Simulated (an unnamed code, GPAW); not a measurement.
**Energy-loss spectra of CaP2 (model structure) at finite momentum**

What would EELS show for CaP2 (model structure) at finite q? The structure is a model built here, which may or may not match a known phase. It was built so: All N replaced by P and Sr replaced by Ca in the I4/mmm structure of SrN2. The cell is first relaxed with the unnamed code.

Calculated with GPAW 26.7.0; DFT, PBE, plane-wave PAW (GPAW data sets), scalar-relativistic, RPA, finite momentum transfer.

## (1) The starting structure

Symmetry: I4/mmm, No. 139, tetragonal system. The conventional cell has a = 4.351 Å, b = 4.351 Å, c = 7.172 Å, α = 90.00°, β = 90.00°, γ = 90.00°. Ca has 10 P at 2.89 to 3.16 Å nearest. P has 1 P at 1.40 Å and 5 Ca at 2.89 to 3.16 Å nearest. All N replaced by P and Sr replaced by Ca in the I4/mmm structure of SrN2. Farther neighbours are not listed.

## (2) Relaxation

Spectra hang on bond lengths, so the cell is first brought to its minimum.

This step: DFT, PBE, plane-wave PAW, default files, scalar-relativistic, relaxation (unnamed code).

The input, input.yaml:

```yaml
crystal:
  lattice:
    - [-2.17572393, 2.17572393, 3.58592911]
    - [2.17572393, -2.17572393, 3.58592911]
    - [2.17572393, 2.17572393, -3.58592911]
  atoms:
    - { symbol: Ca, position: [0.0, 0.0, 0.0] }
    - { symbol: P, position: [0.5976, 0.5976, 0.0] }
    - { symbol: P, position: [0.4024, 0.4024, 0.0] }
kpoints:
  mp_grid: { grid: [7, 7, 7] }
scf:
  occupations: { method: fermi_dirac, width: 0.05 }
hamiltonian:
  xc: pbe
output:
  forces: true
  stress: true
relax:
  f_tol: 0.02
  max_steps: 50
  cell: {}
```

Command:

```console
$ dft run input.yaml --threads 1 --pin off --max-ram 4096MiB --backend cpu --events-out ev --progress --plain --runs-dir out
```

Numbers of over 12 decimals in the logs are rounded to 6 here.

What it wrote:

```text
Engine: dft, aarch64-unknown-linux-gnu
Pseudopotentials: kind: paw
Pseudopotential: Ca, paw, valence charge 10, recommended cutoff 420 eV (normal), Ca.paw
Pseudopotential: P, paw, valence charge 5, recommended cutoff 420 eV (normal), P.paw
Functional definition: PBE
  parameter kappa = 0.804
  parameter beta = 0.066725
  exchange = pbe_x(kappa = kappa, mu = beta*pi^2/3)
[...]
F+E_penalty+E_count = -3329.83271313 eV   max|allowed force component| = 5.556e-4 eV/Å   (the final SCF, on the basis selected at the relaxed cell)
  cell:  # Å, volume = 65.8636 Å³
    - [-2.034362, 2.034362, 3.978588]
    - [2.034362, -2.034362, 3.978588]
    - [2.034362, 2.034362, -3.978588]
  atoms:
    - { symbol: Ca, position: [-2.156756383023779e-18, -2.1567563830238423e-18, 0] }
    - { symbol: P, position: [0.630732, 0.630732, 0] }
    - { symbol: P, position: [0.369268, 0.369268, 0] }
[key lines of the parts left out:]
SCF converged after 5 iterations
Free energy (F): -3329.832713 eV
Fermi energy:    7.593649 eV
P = ⅓ Tr σ = 0.0043 GPa (0.043 kbar)
```

Wall time 22 s (1 thread of Arm Neoverse V2, shared host); peak memory 0.35 GiB.

Step by step:

```csv
step,energy less that of the first step (eV),largest force component (eV/Å),pressure (GPa),volume (Å³)
1,0.0000,63.5435,66.22,67.90
2,-11.8390,8.4388,13.46,65.56
3,-12.4706,4.9271,8.28,64.85
4,-12.8687,1.5211,3.55,64.14
5,-12.9187,0.1570,0.42,66.05
6,-12.9313,0.0125,0.46,65.41
7,-12.9371,0.0387,-0.18,66.23
8,-12.9381,0.0074,0.00,65.83
9,-12.9382,0.0004,0.00,65.82
10*,-12.9400,0.0018,0.04,65.82
11,-12.9401,0.0006,0.00,65.86
12*,-12.9401,0.0006,0.00,65.86
```

Relaxation steps marked * repeat the geometry before them on a plane-wave basis chosen anew for their cell, so energy and pressure can jump there.

The run keeps the 16 symmetry operations that it works with, so distortions that break them were not tested.

```csv
"conventional cell, symmetrised",before,after,change
a (Å),4.351,4.069,-6.5 %
b (Å),4.351,4.069,-6.5 %
c (Å),7.172,7.957,+10.9 %
volume (Å³/atom),22.63,21.95,-3.0 %
```

The atoms that moved most (Å, as changes of fractional coordinates times the final cell):

```csv
atom,dx,dy,dz,length
P2,0.000,0.000,0.264,0.264
P3,0.000,0.000,-0.264,0.264
```

The relaxed structure:

```xyz
3
Lattice="-2.0344 2.0344 3.9786 2.0344 -2.0344 3.9786 2.0344 2.0344 -3.9786" Properties=species:S:1:pos:R:3 pbc="T T T"
Ca    0.0000    0.0000    0.0000
P     0.0000    0.0000    5.0188
P     0.0000    0.0000    2.9383
```

The relaxation ends with a largest force component of 5.6e-4 eV/Å and a pressure of 0.00 GPa.

## (3) Ground state

First the ground state: is it a metal or has it a gap?

This step: DFT, PBE, plane-wave PAW (GPAW data sets), scalar-relativistic, ground state (GPAW 26.7.0).

The input, gs.py:

```python
from ase import Atoms
from ase.dft.bandgap import bandgap
from gpaw import GPAW, PW, FermiDirac

atoms = Atoms(['Ca', 'P', 'P'],
              cell=[[-2.03436196, 2.03436196, 3.97858761],
                    [2.03436196, -2.03436196, 3.97858761],
                    [2.03436196, 2.03436196, -3.97858761]],
              scaled_positions=[[1.00000000, 1.00000000, 1.00000000],
                                [0.63073221, 0.63073221, 0.00000000],
                                [0.36926779, 0.36926779, 0.00000000]],
              pbc=[True, True, True])
atoms.calc = GPAW(mode=PW(400), xc='PBE', kpts={'size': (8, 8, 8), 'gamma': True},
                  occupations=FermiDirac(0.05), maxiter=150, txt='gs.txt')
print('energy (eV)', atoms.get_potential_energy())
print('Fermi level (eV)', atoms.calc.get_fermi_level())
print('valence electrons', atoms.calc.get_number_of_electrons())
print('gap (eV)', bandgap(atoms.calc, output=None)[0])
print('direct gap (eV)', bandgap(atoms.calc, direct=True, output=None)[0])
atoms.calc.write('gs.gpw')
```

Command:

```console
$ OMP_NUM_THREADS=1 python gs.py
```

What it wrote:

```text
__  _  _
 | _ |_)|_||  |
 |__||  | ||/\| - 26.7.0

Versions:
  Python: 3.12.14
  ASE:    3.29.0
  Numpy:  2.5.5
  Scipy:  1.18.1
  Libxc:  7.0.0

Input parameters:
  mode=PW(ecut=400.0),
  kpts=MonkhorstPack(size=(8, 8, 8), gamma=True),
  maxiter=150,
  occupations=Occupations(name='fermi-dirac', width=0.05, fixmagmom=False),
  xc=XC(name='PBE')

Diagonalizing LCAO Hamiltonian
Converting LCAO to pw mode

[...]
| band index |      eig [eV] | occ [0-2] |
|          0 |       -35.074 |     2.000 |
|        ... |               |           |
|          3 |       -16.126 |     2.000 |
|          4 |        -7.182 |     2.000 |
[...]
|         11 |         8.524 |     0.000 |
|         12 |         8.728 |     0.000 |

No gap
No difference between direct/indirect transitions

--- standard output ---
energy (eV) -14.288637
Fermi level (eV) 5.935246
valence electrons 20.0
gap (eV) 0.0
direct gap (eV) 0.0
[key lines of the parts left out:]
Converged in 11 steps
Free energy:     -14.294798
dipole moment: (-17.741739, -17.741739, 8.424969)  # |e|*Ang
```

Read-outs, printed or worked out from the files:

```
energy       : -14.29 eV
Fermi energy : 5.935 eV
electrons    : 20
```

There are states at the Fermi level within the smearing, so the occupations stay smeared.

## (4) Bands for the response

At the fixed density, many empty bands are solved on the mesh of the response, since the spectrum sums over them.

This step: DFT, PBE, plane-wave PAW (GPAW data sets), scalar-relativistic, bands at fixed density (GPAW 26.7.0).

The input, nscf.py:

```python
from ase.dft.bandgap import bandgap
from gpaw import GPAW, FermiDirac

calc = GPAW('gs.gpw').fixed_density(kpts={'size': (14, 14, 14), 'gamma': True}, nbands=49, convergence={'bands': 43},
                                    occupations=FermiDirac(0.05), txt='nscf.txt')
print('gap (eV)', bandgap(calc, output=None)[0])
print('direct gap (eV)', bandgap(calc, direct=True, output=None)[0])
print('top band over the Fermi level (eV)', min(calc.get_eigenvalues(kpt=k)[42] for k in range(len(calc.get_ibz_k_points()))) - calc.get_fermi_level())
calc.write('full.gpw', mode='all')
```

Command:

```console
$ OMP_NUM_THREADS=1 python nscf.py
```

What it wrote:

```text
Diagonalizing LCAO Hamiltonian
Converting LCAO to pw mode
convergence criteria:
- Maximum integral of absolute [eigenst]ate change: 4e-08 eV^2 / valence electron
maximum number of iterations: 150

SCF iterations
|iter     |      energy | eigst |  dens |
|iter:   1||             | +3.58 |       |
|iter:   2||             | +2.24 |       |
|iter:   3||             | +1.19 |       |
[...]
|iter:  10||             | -6.12 |       |
|iter:  11||             | -6.92 |       |
|iter:  12||             | -7.41c|       |
SCF steps: 12
  __  _  _
 | _ |_)|_||  |
 |__||  | ||/\| - 26.7.0

Versions:
  Python: 3.12.14
  ASE:    3.29.0
  Numpy:  2.5.5
  Scipy:  1.18.1
  Libxc:  7.0.0

Input parameters:
  mode=PW(ecut=400.0),
  convergence={'bands': 43},
  gpts=array([24, 24, 24]),
  kpts=MonkhorstPack(size=(14, 14, 14), gamma=True),
  maxiter=150,
  nbands=49,
  occupations=Occupations(name='fermi-dirac', width=0.05, fixmagmom=False),
  parallel={},
  xc=XC(name='PBE')

--- standard output ---
gap (eV) 0.0
direct gap (eV) 0.0
top band over the Fermi level (eV) 25.319751
```

## (5) Loss at finite momentum

The inverse dielectric function at finite momentum is what electrons and inelastic X-rays measure.

This step: DFT, PBE, plane-wave PAW (GPAW data sets), scalar-relativistic, RPA, finite momentum transfer (GPAW 26.7.0).

The input, eels.py:

```python
import numpy as np
from gpaw.response.df import DielectricFunction

df = DielectricFunction('full.gpw', frequencies={'type': 'nonlinear', 'domega0': 0.03, 'omega2': 8},
                        ecut=30,
                        eta=0.1,
                        nbands=43,
                        txt='df.txt')
for i, q_c in enumerate([[0.0000000000, 0.0000000000, 0.0714285714], [0.0000000000, 0.0000000000, 0.2857142857], [0.0000000000, 0.0000000000, 0.5000000000]]):
    df.get_eels_spectrum(xc='RPA', q_c=np.array(q_c), filename=f'eels_{i}.csv')
```

Command:

```console
$ OMP_NUM_THREADS=1 python eels.py
```

What it wrote:

```text
Using integrator: PointIntegrator
NonLinearFrequencyDescriptor(from 0.000 to 69.002 eV, 504 points)
Nonperiodic BCs:  [False False False]
Using integrator: PointIntegrator
NonLinearFrequencyDescriptor(from 0.000 to 69.002 eV, 504 points)
Nonperiodic BCs:  [False False False]
Using integrator: PointIntegrator

Calculating chi0 body with:
    Ground state adapter containing:
    Number of spins: 1
    Number of kpoints: 2744
    Number of irreducible kpoints: 244
    Number of completely occupied states: 9
    Number of partially occupied states: 11

    Linear response parametrization:
    q_c: [0.0, 0.0, 0.0714285714]
    Number of frequency points: 504
    Planewave cutoff: 30.0
    Number of bands: 43
    Number of planewaves: 25
    Broadening (eta): 0.1

Integrating chi0 body.

Symmetries of q_c:
    Direct symmetries (Uq -> q): 4
    Indirect symmetries (TUq -> q): 0
In total 4 allowed symmetries.

791 groups of equivalent kpoints. 71.173469% reduction.

Integral kind: spectral function
```

This step gave:

| Quantity | Value |
| --- | --- |
| centre of weight of the strongest loss peak in the window | 17.64 eV |

The loss function −Im 1/ε(q,E) has structure finer than the step of the table below, so its rows give means over 1 eV, whole bins alone (the curve runs from 0 to 25.3 eV). Peaks (eV: height): q = 0.16 Å⁻¹ 2.1: 0.325, 17.8: 1.94; q = 0.62 Å⁻¹ 18.3: 1.69; q = 1.09 Å⁻¹ 17.8: 1.08, 20.8: 1.09.

The momentum lies along (0.71, 0.71, 0.00); shown as far as the bands summed reach, 25 eV; sum at mesh points, not converged in k. Loss function −Im 1/ε(q,E) against energy loss; means over each step:

```csv
energy loss (eV),q = 0.16 Å⁻¹,q = 0.62 Å⁻¹,q = 1.09 Å⁻¹
1,0.0408,0.0875,0.0897
2,0.211,0.0808,0.0520
3,0.109,0.0732,0.0409
4,0.160,0.0982,0.0638
5,0.214,0.147,0.108
6,0.181,0.221,0.150
7,0.199,0.199,0.162
8,0.284,0.254,0.212
9,0.319,0.295,0.251
10,0.473,0.350,0.215
11,0.569,0.381,0.223
12,0.684,0.448,0.309
13,0.832,0.664,0.397
14,0.915,0.758,0.502
15,1.05,0.824,0.487
16,1.61,0.945,0.659
17,1.75,1.21,0.815
18,1.86,1.60,1.04
19,1.74,1.58,0.923
20,1.14,1.55,0.933
21,0.637,1.19,1.04
22,0.462,0.828,0.934
23,0.469,0.679,0.936
24,0.493,0.559,0.831
```

## (6) Results

| Item | Value |
| --- | --- |
| centre of weight of the strongest loss peak in the window (loss at finite momentum, q = 0.16 per Å) | 17.6 eV |

What this shows: At q = 0.16 Å⁻¹ the loss function has distinct maxima near 2.0 eV, 13.7 eV and 17.9 eV. Heights and fine structure depend on the k-mesh and the broadening typed. The window ends at 25 eV, and stronger loss can lie above it. 

[Machine, clock and banner lines and Python warnings are left out of the logs.]

[Logs are printed without paths, hosts, clocks, repeated set-up lines and the standing remarks that a program may print on its own settings, such as how far it seeks lower states.]

[Hosts, paths, dates, database ids (printed as entryN), source tags and the programs' standing remarks are cut or masked in the printed files.]
